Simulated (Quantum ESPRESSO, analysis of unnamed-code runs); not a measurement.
# V_O in YOF (P4/nmm): configuration coordinates (+1/0) (Quantum ESPRESSO)

How strongly does a change of charge (+1/0) at V_O couple to the lattice of YOF (P4/nmm)? Model: a cell of 48 host atoms with 1 O taken out.

Calculated with Quantum ESPRESSO 7.5; Quantum ESPRESSO plane-wave DFT, LDA, GBRV 1.5 LDA potentials; two charge states of a defect supercell and the line between their minima.

**1. Set-up**

The cell holds 47 atoms: 16 Y, 15 O and 16 F. Its edges and angles: a = 7.542 Å, b = 7.542 Å, c = 10.711 Å, α = 90.0°, β = 90.0°, γ = 90.0°. It derives from YOF. Nearest the centre at fractional (0.500, 0.500, 0.750): Y44 at 2.20 Å, Y19 at 2.20 Å, Y32 at 2.20 Å, Y43 at 2.21 Å, O45 at 2.66 Å, O34 at 2.66 Å, O10 at 2.67 Å, F47 at 2.68 Å. The cell carries charge +1.

The host's cell was relaxed beforehand at this level; the supercell's shortest repeat is 7.5 Å, and it is sampled at the zone centre.

**2. Relaxation at charge +1**

Each charge is relaxed from slightly displaced atoms, without symmetry and at a held total moment; a net charge is offset by a uniform background.

File pw.in:

```
&CONTROL
  calculation = 'relax'
  prefix = 'pwscf'
  outdir = './tmp'
  pseudo_dir = './pseudo'
  tprnfor = .true.
  disk_io = 'low'
  nstep = 90
  forc_conv_thr = 0.00047
  etot_conv_thr = 0.0001
/
&SYSTEM
  ibrav = 0
  A = 7.54225329
  nat = 47
  ntyp = 3
  ecutwfc = 45
  ecutrho = 360
  nbnd = 197
  occupations = 'smearing'
  smearing = 'fd'
  degauss = 0.00073499
  nspin = 2
  starting_magnetization(1) = 0.0455
  starting_magnetization(2) = 0.0833
  starting_magnetization(3) = 0.0714
  tot_magnetization = 1
  tot_charge = 1
  nosym = .true.
/
&ELECTRONS
  conv_thr = 5d-08
  electron_maxstep = 100
  mixing_beta = 0.3
/
&IONS
  ion_dynamics = 'bfgs'
/
ATOMIC_SPECIES
Y     88.9058 y_lda_v1.4.uspp.F.UPF
O     15.9990 o_lda_v1.2.uspp.F.UPF
F     18.9984 f_lda_v1.4.uspp.F.UPF
CELL_PARAMETERS alat
   1.0000000005    0.0000000000    0.0000000000
   0.0000000000    1.0000000005    0.0000000000
   0.0000000000    0.0000000000    1.4201780488
ATOMIC_POSITIONS alat
Y      0.2523419869    0.0001137649    0.5078109286
Y     -0.0048431684    0.2523480751    0.2011350766
O     -0.0017175476   -0.0018182249    0.3581386047
O      0.2506551982    0.2529636342    0.3563509782
F      0.2491506515    0.2487048157    0.0007358935
F      0.0040989993   -0.0006036173   -0.0004461828
Y      0.2504235842   -0.0023252360    1.2127274881
Y     -0.0000176190    0.2466365051    0.9171550463
O     -0.0007499897   -0.0019655793    1.0681789231
O      0.2506346198    0.2478153003    1.0671955929
F      0.2511367846    0.2555120826    0.7113962179
F      0.0017842502    0.0010065968    0.7092529338
Y      0.2517582649    0.4993316447    0.5096192117
Y     -0.0018281855    0.7524609068    0.2009829150
O      0.0005865186    0.5001366960    0.3550626996
O      0.2480439313    0.7472064589    0.3565259571
F      0.2516583493    0.7457704388    0.0003175689
F      0.0017610158    0.4998819655   -0.0001474891
Y      0.2525173037    0.4988133772    1.2188813306
Y     -0.0009925788    0.7478899387    0.9130794153
O     -0.0019460227    0.5001504345    1.0654200309
O      0.2482087404    0.7513131449    1.0640277786
F      0.2519210765    0.7516775686    0.7068045496
F      0.0005598769    0.4993818763    0.7127493419
Y      0.7476249664   -0.0002375501    0.5089235684
Y      0.4972336069    0.2513702302    0.2032541703
O      0.4997325347   -0.0049698085    0.3568864959
O      0.7484603562    0.2493768251    0.3533592659
F      0.7504249584    0.2486471143    0.0004060270
F      0.4998688442    0.0025039008    0.0016843210
Y      0.7476693665    0.0009613050    1.2156492213
Y      0.4994810964    0.2502093780    0.9143930778
O      0.5028782547    0.0044216958    1.0625030474
O      0.7497946424    0.2503702020    1.0629537143
F      0.7463657496    0.2499258149    0.7126662720
F      0.5011464925    0.0011796386    0.7095378140
Y      0.7520440285    0.4983958670    0.5060383288
Y      0.5001888926    0.7495746445    0.1998906819
O      0.5004092902    0.5005713122    0.3543588549
O      0.7493804433    0.7472721433    0.3528947674
F      0.7477382568    0.7496465959   -0.0009881676
F      0.4991414590    0.4997490251    0.0010865905
Y      0.7501567744    0.5032808737    1.2169274788
Y      0.4983488538    0.7476434947    0.9120883349
O      0.7489488295    0.7499742161    1.0629541338
F      0.7463013804    0.7496555601    0.7080533760
F      0.4979622840    0.5000194422    0.7100383403
K_POINTS gamma
```

Run with:

```
$ OMP_NUM_THREADS=1 mpirun -n 4 pw.x -in pw.in > pw.out
```

Output:

```text
[shortened: banners, details of potentials and solvers, and blank lines are left out]
     gamma-point specific algorithms are used
     one sub-group per band group will be used
     scalapack distributed-memory algorithm (size of sub-group:  2*  2 procs)
     bravais-lattice index     =            0
     lattice parameter (alat)  =      14.2528  a.u.
     unit-cell volume          =    4111.9018 (a.u.)^3
     number of atoms/cell      =           47
     number of atomic types    =            3
     number of electrons       =       377.00 (up: 189.00, down: 188.00)
     number of Kohn-Sham states=          197
     kinetic-energy cutoff     =      45.0000  Ry
     charge density cutoff     =     360.0000  Ry
     scf convergence threshold =      5.0E-08
     mixing beta               =       0.3000
     number of iterations used =            8  plain     mixing
     energy convergence thresh.=      1.0E-04
     force convergence thresh. =      4.7E-04
     Exchange-correlation=  SLA  PZ   NOGX NOGC
                           (   1   1   0   0   0   0   0)
     nstep                     =           90
     crystal axes: (cart. coord. in units of alat)
               a(1) = (   1.000000   0.000000   0.000000 )
               a(2) = (   0.000000   1.000000   0.000000 )
               a(3) = (   0.000000   0.000000   1.420178 )
     PseudoPot. # 1 for Y  read from file:
     y_lda_v1.4.uspp.F.UPF
     Pseudo is Ultrasoft + core correction, Zval = 11.0
[...]
PseudoPot. # 2 for O  read from file:
     o_lda_v1.2.uspp.F.UPF
     Pseudo is Ultrasoft + core correction, Zval =  6.0
[...]
PseudoPot. # 3 for F  read from file:
     f_lda_v1.4.uspp.F.UPF
     Pseudo is Ultrasoft, Zval =  7.0
     atomic species   valence    mass     pseudopotential
     Y                11.00    88.90580     Y ( 1.00)
     O                 6.00    15.99900     O ( 1.00)
     F                 7.00    18.99840     F ( 1.00)
     Starting magnetic structure
     atomic species   magnetization
     Y               0.045
     O               0.083
     F               0.071
     No symmetry found
     site n.     atom                  positions (alat units)
         1        Y      tau(   1) = (   0.2523420   0.0001138   0.5078109  )
         2        Y      tau(   2) = (  -0.0048432   0.2523481   0.2011351  )
         3        O      tau(   3) = (  -0.0017175  -0.0018182   0.3581386  )
         4        O      tau(   4) = (   0.2506552   0.2529636   0.3563510  )
[...]
number of k points=     1  Fermi-Dirac smearing, width (Ry)=  0.0007
                       cart. coord. in units 2pi/alat
        k(    1) = (   0.0000000   0.0000000   0.0000000), wk =   1.0000000
     Dense  grid:   237108 G-vectors     FFT dimensions: (  90,  90, 125)
     Smooth grid:    83830 G-vectors     FFT dimensions: (  64,  64,  90)
     Check: negative core charge=   -0.000002
     Generating pointlists ...
     new r_m :   0.1184 (alat units)  1.6873 (a.u.) for type    1
     new r_m :   0.1184 (alat units)  1.6873 (a.u.) for type    2
     new r_m :   0.1305 (alat units)  1.8607 (a.u.) for type    3
     starting charge     377.9397, renormalised to     377.0000
     Self-consistent Calculation
     iteration #  1     ecut=    45.00 Ry     beta= 0.30
     total energy              =   -2753.68662475 Ry
     estimated scf accuracy    <      13.43590441 Ry
     total magnetization       =     1.00 Bohr mag/cell
     absolute magnetization    =     2.98 Bohr mag/cell
     iteration #  2     ecut=    45.00 Ry     beta= 0.30
     total energy              =   -2755.63934350 Ry
     estimated scf accuracy    <       0.78526178 Ry
     total magnetization       =     1.00 Bohr mag/cell
[...]
c_bands:  2 eigenvalues not converged
[...]
c_bands:  3 eigenvalues not converged
     c_bands:  1 eigenvalues not converged
[...]
[... 95 further cycles ...]
[...]
iteration #  6     ecut=    45.00 Ry     beta= 0.30
     total energy              =   -2755.97677926 Ry
     estimated scf accuracy    <          9.9E-10 Ry
     total magnetization       =     1.00 Bohr mag/cell
     absolute magnetization    =     1.02 Bohr mag/cell
     iteration #  7     ecut=    45.00 Ry     beta= 0.30
     Magnetic moment per site  (integrated on atomic sphere of radius R)
     atom   1 (R=0.118)  charge=  6.9597  magn=  0.0003
     atom   2 (R=0.118)  charge=  6.9596  magn=  0.0003
     atom   3 (R=0.118)  charge=  5.9555  magn=  0.0002
     atom   4 (R=0.118)  charge=  5.9453  magn= -0.0000
[...]
End of self-consistent calculation
 ------ SPIN UP ------------
          k = 0.0000 0.0000 0.0000 ( 10476 PWs)   bands (ev):
   -31.1284 -31.0793 -31.0700 -31.0696 -31.0639 -31.0513 -31.0474 -31.0470
   -30.7284 -30.6673 -30.6673 -30.6663 -30.6511 -30.6222 -30.6220 -30.6184
   -14.4173 -14.3809 -14.1562 -14.1055 -13.9911 -13.9359 -13.9040 -13.9027
   -13.8852 -13.8664 -13.8251 -13.8248 -13.8070 -13.7672 -13.1613 -13.1563
[...]
------ SPIN DOWN ----------
          k = 0.0000 0.0000 0.0000 ( 10476 PWs)   bands (ev):
   -31.1128 -31.0603 -31.0566 -31.0562 -31.0402 -31.0315 -31.0219 -31.0215
   -30.7278 -30.6666 -30.6666 -30.6656 -30.6506 -30.6217 -30.6216 -30.6179
   -14.4002 -14.3642 -14.1434 -14.0926 -13.9886 -13.9311 -13.9016 -13.9004
   -13.8836 -13.8571 -13.8239 -13.8236 -13.8052 -13.7601 -13.1580 -13.1530
[...]
the spin up/dw Fermi energies are    12.8733   11.4506 ev
!    total energy              =   -2755.97677926 Ry
     estimated scf accuracy    <          2.7E-10 Ry
     smearing contrib. (-TS)   =       0.00000000 Ry
     internal energy E=F+TS    =   -2755.97677926 Ry
     The total energy is F=E-TS. E is the sum of the following terms:
     one-electron contribution =    -651.96736287 Ry
     hartree contribution      =     549.74409684 Ry
     xc contribution           =    -695.41470401 Ry
     ewald contribution        =   -1958.33880921 Ry
     total magnetization       =     1.00 Bohr mag/cell
     absolute magnetization    =     1.02 Bohr mag/cell
     convergence has been achieved in   7 iterations
     Forces acting on atoms (cartesian axes, Ry/au):
     atom    1 type  1   force =     0.00004221   -0.00000888   -0.00026220
     atom    2 type  1   force =    -0.00000418    0.00007341    0.00023617
     atom    3 type  2   force =     0.00009136    0.00011545   -0.00025498
     atom    4 type  2   force =     0.00019014    0.00017249   -0.00017030
[...]
Total force =     0.002215     Total SCF correction =     0.000055
     Energy error            =      8.7E-06 Ry
     Gradient error          =      6.5E-04 Ry/Bohr
     number of scf cycles    =  13
     number of bfgs steps    =  12
     energy             old  =   -2755.9767705375 Ry
     energy             new  =   -2755.9767792599 Ry
     CASE: energy            _new < energy            _old
     new trust radius        =       0.0018893269 bohr
     new conv_thr            =       0.0000000005 Ry
ATOMIC_POSITIONS (alat)
Y                0.2480653404       -0.0001790853        0.5051527057
Y               -0.0003277259        0.2481770399        0.2050943949
O               -0.0004681646       -0.0001274264        0.3552633022
O                0.2497937048        0.2498225276        0.3552259332
[...]
Check: negative core charge=   -0.000002
     Generating pointlists ...
     Self-consistent Calculation
     iteration #  1     ecut=    45.00 Ry     beta= 0.30
     total energy              =   -2755.97678768 Ry
     estimated scf accuracy    <       0.00000353 Ry
     total magnetization       =     1.00 Bohr mag/cell
     absolute magnetization    =     1.02 Bohr mag/cell
     iteration #  2     ecut=    45.00 Ry     beta= 0.30
     total energy              =   -2755.97678752 Ry
     estimated scf accuracy    <       0.00000099 Ry
     total magnetization       =     1.00 Bohr mag/cell
[...]
iteration #  6     ecut=    45.00 Ry     beta= 0.30
     total energy              =   -2755.97678768 Ry
     estimated scf accuracy    <          5.8E-10 Ry
     total magnetization       =     1.00 Bohr mag/cell
     absolute magnetization    =     1.02 Bohr mag/cell
     iteration #  7     ecut=    45.00 Ry     beta= 0.30
     Magnetic moment per site  (integrated on atomic sphere of radius R)
     atom   1 (R=0.118)  charge=  6.9597  magn=  0.0003
     atom   2 (R=0.118)  charge=  6.9597  magn=  0.0003
     atom   3 (R=0.118)  charge=  5.9558  magn=  0.0002
     atom   4 (R=0.118)  charge=  5.9453  magn= -0.0000
[...]
End of self-consistent calculation
 ------ SPIN UP ------------
          k = 0.0000 0.0000 0.0000 ( 10476 PWs)   bands (ev):
   -31.1290 -31.0809 -31.0711 -31.0709 -31.0642 -31.0505 -31.0471 -31.0464
   -30.7286 -30.6681 -30.6679 -30.6670 -30.6502 -30.6207 -30.6205 -30.6169
   -14.4169 -14.3806 -14.1568 -14.1063 -13.9910 -13.9360 -13.9038 -13.9027
   -13.8855 -13.8673 -13.8250 -13.8248 -13.8055 -13.7668 -13.1609 -13.1561
[...]
------ SPIN DOWN ----------
          k = 0.0000 0.0000 0.0000 ( 10476 PWs)   bands (ev):
   -31.1125 -31.0596 -31.0557 -31.0550 -31.0413 -31.0330 -31.0236 -31.0235
   -30.7279 -30.6674 -30.6672 -30.6663 -30.6497 -30.6203 -30.6201 -30.6165
   -14.3998 -14.3638 -14.1439 -14.0932 -13.9886 -13.9312 -13.9014 -13.9003
   -13.8840 -13.8581 -13.8238 -13.8236 -13.8038 -13.7599 -13.1577 -13.1527
[...]
the spin up/dw Fermi energies are    12.8638   11.4414 ev
!    total energy              =   -2755.97678768 Ry
     estimated scf accuracy    <          1.7E-10 Ry
     smearing contrib. (-TS)   =       0.00000000 Ry
     internal energy E=F+TS    =   -2755.97678768 Ry
     The total energy is F=E-TS. E is the sum of the following terms:
     one-electron contribution =    -651.96535728 Ry
     hartree contribution      =     549.74365766 Ry
     xc contribution           =    -695.41453320 Ry
     ewald contribution        =   -1958.34055486 Ry
     total magnetization       =     1.00 Bohr mag/cell
     absolute magnetization    =     1.02 Bohr mag/cell
     convergence has been achieved in   7 iterations
     Forces acting on atoms (cartesian axes, Ry/au):
     atom    1 type  1   force =     0.00009841   -0.00000629   -0.00021524
     atom    2 type  1   force =     0.00005921    0.00020840    0.00013060
     atom    3 type  2   force =     0.00002156    0.00003164   -0.00018202
     atom    4 type  2   force =     0.00027898    0.00024395   -0.00012020
[...]
Total force =     0.001994     Total SCF correction =     0.000045
     Energy error            =      8.4E-06 Ry
     Gradient error          =      4.7E-04 Ry/Bohr
     bfgs converged in  14 scf cycles and  13 bfgs steps
     (criteria: energy <  1.0E-04 Ry, force <  4.7E-04 Ry/Bohr)
     End of BFGS Geometry Optimization
     Final energy             =   -2755.9767876803 Ry
Begin final coordinates
ATOMIC_POSITIONS (alat)
Y                0.2480653404       -0.0001790853        0.5051527057
Y               -0.0003277259        0.2481770399        0.2050943949
O               -0.0004681646       -0.0001274264        0.3552633022
O                0.2497937048        0.2498225276        0.3552259332
[...]
End final coordinates
   JOB DONE.
```

Elapsed: 8 min, on 4 MPI ranks of Arm Neoverse V2, shared host; peak memory 1.4 GiB; 32 min of CPU time.

Step by step:

| step | energy less that of the first step (eV) |
| --- | --- |
| 0 | 0.0000 |
| 1 | -0.7327 |
| 2 | -1.0399 |
| 3 | -1.0789 |
| 4 | -1.1051 |
| 5 | -1.1169 |
| 6 | -1.1243 |
| 7 | -1.1282 |
| 8 | -1.1301 |
| 9 | -1.1310 |
| 10 | -1.1314 |
| 11 | -1.1317 |
| 12 | -1.1318 |
| 13 | -1.1319 |

The atoms that moved most (Å):

| atom | dx | dy | dz | length |
| --- | --- | --- | --- | --- |
| O22 | 0.080 | -0.080 | 0.007 | 0.113 |
| F42 | 0.009 | -0.008 | -0.109 | 0.109 |
| Y44 | 0.010 | 0.089 | -0.062 | 0.109 |
| Y19 | -0.092 | 0.007 | 0.056 | 0.108 |
| Y32 | 0.001 | -0.074 | -0.078 | 0.107 |
| F47 | 0.014 | 0.001 | 0.102 | 0.103 |
| O10 | 0.062 | 0.082 | -0.014 | 0.103 |
| Y43 | 0.069 | -0.026 | 0.070 | 0.102 |

Levels next to the filling edge at the end (bands from 1, the run's own zero):

| spin | band | energy (eV) | filled by count |
| --- | --- | --- | --- |
| up | 185 | 8.479 | yes |
| up | 186 | 8.479 | yes |
| up | 187 | 8.656 | yes |
| up | 188 | 8.656 | yes |
| up | 189 | 11.498 | yes |
| up | 190 | 13.606 | no |
| up | 191 | 13.607 | no |
| up | 192 | 13.811 | no |
| up | 193 | 13.875 | no |
| up | 194 | 14.069 | no |
| down | 184 | 8.302 | yes |
| down | 185 | 8.480 | yes |
| down | 186 | 8.480 | yes |
| down | 187 | 8.657 | yes |
| down | 188 | 8.657 | yes |
| down | 189 | 12.211 | no |
| down | 190 | 13.656 | no |
| down | 191 | 13.656 | no |
| down | 192 | 13.917 | no |
| down | 193 | 13.922 | no |

First to last step the energy falls by 1.132 eV; the largest move, 0.11 Å, is that of O22.

[end of part 1 of 2]

[Logs are printed without paths, hosts, clocks, repeated set-up lines and the standing remarks that a program may print on its own settings, such as how far it seeks lower states.]

[Hosts, paths, dates, database ids (printed as entryN), source tags and the programs' standing remarks are cut or masked in the printed files.]
